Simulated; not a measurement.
# MoS2 (P-3m1): cost and accuracy of phonon frequencies, part 2 of 2

Wanted: the same phonon run on MoS2 (P-3m1) at several levels of theory.

DFT PBEsol, scalar-relativistic, plane waves, PAW (the session's first sound run).

So far, highest optical mode at the zone centre (no LO-TO term) (cm⁻¹): step 5 (phonons at this level, cutoff 420 eV, level PBEsol, PAW) 398; step 7 (LDA, PAW, cell volume -5.6 %) 401.

## 8. Relaxation at the next level, cutoff 500 eV, level r2SCAN, PAW

The meta-GGA r2SCAN uses the kinetic energy density and often gives cells nearer experiment than a GGA. The cell is relaxed at this level first, starting from the base cell; the level goes from PBEsol, PAW to r2SCAN, PAW, with a cutoff of 500 eV.

This step: DFT r2SCAN, scalar-relativistic, plane waves, PAW.

File input.yaml:

```yaml
crystal:
  lattice:
    - [3.1409347774, 0.0, 0.0]
    - [-1.5704673887, 2.7201293089, 0.0]
    - [0.0, 0.0, 6.1182049722]
  atoms:
    - { symbol: Mo, position: [0.0, 0.0, 0.5] }
    - { symbol: S, position: [0.3333333333, 0.6666666667, 0.2407623372] }
    - { symbol: S, position: [0.6666666667, 0.3333333333, 0.7592376628] }
kpoints:
  mp_grid: { grid: [15, 15, 8] }
hamiltonian:
  xc: r2scan
scf:
  occupations: { method: methfessel_paxton, width: 0.2 }
output:
  forces: true
  stress: true
  eigenvalues: true
relax:
  adjacent_minimum: "off"
  f_tol: 0.001
  max_steps: 60
  cell: { stress_tol: 0.01 }
```

Run with:

```
> dft run input.yaml --threads 8 --pin off --max-ram 16384MiB --backend cpu --events-out ev --progress --plain --runs-dir out
```

Run time: 40 s. Hardware: 8 threads of Arm Neoverse N1, shared host; peak memory 0.67 GiB.

Relaxation path:

| step | energy less that of the first step (eV) | largest force component (eV/Å) | pressure (GPa) | volume (Å³) |
| --- | --- | --- | --- | --- |
| 1 | 0.0000 | 0.0307 | 4.27 | 52.27 |
| 2 | -0.0172 | 0.2970 | -0.97 | 60.07 |
| 3 | -0.0537 | 0.0188 | -0.19 | 57.10 |
| 4 | -0.0543 | 0.0047 | -0.03 | 56.61 |
| 5 | -0.0544 | 0.0056 | 0.03 | 56.48 |
| 6 | -0.0545 | 0.0029 | -0.03 | 56.37 |
| 7 | -0.0545 | 0.0001 | 0.00 | 56.35 |
| 8* | -0.0555 | 0.0000 | 0.00 | 56.35 |

Relaxation steps marked * repeat the geometry before them on a plane-wave basis chosen anew for their cell, so energy and pressure can jump there.

The run keeps the 12 symmetry operations that it works with, so distortions that break them were not tested.

| conventional cell, symmetrised | before | after | change |
| --- | --- | --- | --- |
| a (Å) | 3.141 | 3.228 | +2.8 % |
| b (Å) | 3.141 | 3.228 | +2.8 % |
| c (Å) | 6.118 | 6.246 | +2.1 % |
| volume (Å³/atom) | 17.42 | 18.78 | +7.8 % |

The atoms that moved most (Å, as changes of fractional coordinates times the final cell):

| atom | dx | dy | dz | length |
| --- | --- | --- | --- | --- |
| S2 | 0.000 | 0.000 | 0.073 | 0.073 |
| S3 | 0.000 | 0.000 | -0.073 | 0.073 |

The relaxed structure:

```xyz
3
Lattice="3.2277 0.0000 0.0000 -1.6139 2.7953 0.0000 0.0000 0.0000 6.2455" Properties=species:S:1:pos:R:3 pbc="T T T"
Mo    0.0000    0.0000    3.1228
S     0.0000    1.8635    1.5770
S     1.6139    0.9318    4.6686
```

This step gave:

* pressure: 0.002329 GPa
* volume per atom: 18.78 Å³

The volume is 18.78 Å³/atom, +7.8 % against the base level.

The cell grew by 7.8 % in volume. First to last step the energy falls by 0.055 eV, across changes of basis; the largest move, 0.07 Å, is that of S2 and 1 other atom alike.

## 9. Phonons at this level, cutoff 500 eV, level r2SCAN, PAW

input.yaml, the sections that differ from step 8:

```yaml
crystal:
  lattice:
    - [3.2277218555, 0.0, 0.0]
    - [-1.6138609278, 2.7952891232, 0.0]
    - [0.0, 0.0, 6.2455470319]
  atoms:
    - { symbol: Mo, position: [0.0, 0.0, 0.5] }
    - { symbol: S, position: [0.3333333333, 0.6666666667, 0.2524939674] }
    - { symbol: S, position: [0.6666666667, 0.3333333333, 0.7475060326] }
output:
  eigenvalues: true
phonons:
  method: dfpt
# kpoints, hamiltonian, scf: as in step 8
# relax: removed
```

Run time: 3.6 min. Hardware: 8 threads; peak memory 2.4 GiB.

Patterns of degenerate modes are one choice out of their space. The modes at Γ (shares of kinetic energy by element, %):

| mode | frequency (cm⁻¹) | symmetry | Mo % | S % |
| --- | --- | --- | --- | --- |
| 1 | 0.0 | acoustic | 60 | 40 |
| 2 | 0.0 | acoustic | 60 | 40 |
| 3 | 0.0 | acoustic | 60 | 40 |
| 4 | 206.0 | Eu | 40 | 60 |
| 5 | 206.0 | Eu | 40 | 60 |
| 6 | 263.8 | Eg | 0 | 100 |
| 7 | 263.8 | Eg | 0 | 100 |
| 8 | 369.9 | A1g | 0 | 100 |
| 9 | 400.6 | A2u | 40 | 60 |

Displacements in mode 4 (206.0 cm⁻¹), the largest set to 1:
```
Mo1  0.00  0.67  0.00
S2   0.00 -1.00  0.00
S3   0.00 -1.00  0.00
```

Displacements in mode 6 (263.8 cm⁻¹), the largest set to 1:
```
Mo1  0.00  0.00  0.00
S2  -0.17 -1.00  0.00
S3   0.17  1.00  0.00
```

The highest optical mode at the zone centre (no LO-TO term) is 400.6 cm⁻¹, +2.4 cm⁻¹ against the base run, at a volume +7.8 % from the base. Acoustic zeros apart, the lowest mode solved is real, 206 cm⁻¹.

## 10. The series together

Times are for 8 threads of Arm Neoverse N1, shared host. The runs compared:

| no. | level | highest optical mode at the zone centre (no LO-TO term) (cm⁻¹) | volume per atom (Å³) | lowest optical zone-centre mode (cm⁻¹) | time | memory (GiB) |
| --- | --- | --- | --- | --- | --- | --- |
| 1 | PBEsol, PAW | 398.2 | 17.42 | 221.5 | 50 s | 1.5 |
| 2 | LDA, PAW | 400.6 | 16.45 | 221.2 | 44 s | 1.4 |
| 3 | r2SCAN, PAW | 400.6 | 18.78 | 206 | 3.6 min | 2.4 |

## 11. The ladder

All rungs together, with their cost.

Cost is the CPU time of the rung's last relaxation and its phonon run. Ladder, by row:

| level | volume (Å³/atom) | gap on mesh (eV) | highest optical mode at Γ (cm⁻¹) | lowest solved mode, acoustic zeros apart (cm⁻¹) | highest frequency (cm⁻¹) | zero-point energy (eV/cell) | mean ε∞ | core-minutes |
| --- | --- | --- | --- | --- | --- | --- | --- | --- |
| PBEsol, PAW | 17.42 | 0 | 398.2 | 221.5 | – | – | – | 7.1 |
| LDA, PAW | 16.45 | 0 | 400.6 | 221.2 | – | – | – | 7.4 |
| r2SCAN, PAW | 18.78 | 0 | 400.6 | 206 | – | – | – | 32.6 |

## 12. Outcome

| Quantity | Value |
| --- | --- |
| highest optical mode at the zone centre (no LO-TO term), PBEsol, PAW | 398 cm⁻¹ |
| highest optical mode at the zone centre (no LO-TO term), LDA, PAW | 401 cm⁻¹ |
| highest optical mode at the zone centre (no LO-TO term), r2SCAN, PAW | 401 cm⁻¹ |

What this shows: By the CPU time of the phonon run, the cheapest rung within 2 % of the dearest one (r2SCAN, PAW, 401 cm⁻¹) in this frequency is LDA, PAW (401 cm⁻¹). Cost alone does not say which rung is right; that takes a measurement or a higher method. Across the rungs the highest optical mode at the zone centre (no LO-TO term) spans 398 cm⁻¹ (PBEsol, PAW) to 401 cm⁻¹ (LDA, PAW), a spread of 0.6 % of the base value, while the cell spans 16.45 (LDA, PAW) to 18.78 Å³/atom (r2SCAN, PAW). The phonon runs cost from 5.1 min (LDA, PAW) to 28 min (r2SCAN, PAW) of CPU time. The lowest optical mode at Γ spans 206 cm⁻¹ (r2SCAN, PAW) to 221 cm⁻¹ (PBEsol, PAW). With no gap, or one that is small against the smearing, the frequencies hang on the k mesh and the smearing, most of all near Kohn anomalies. These are harmonic frequencies at zero temperature: anharmonic shifts, linewidths and thermal expansion are left out.

[Logs are printed without paths, hosts, clocks, repeated set-up lines and the standing remarks that a program may print on its own settings, such as how far it seeks lower states.]

[Hosts, paths, dates, database ids (printed as entryN), source tags and the programs' standing remarks are cut or masked in the printed files.]
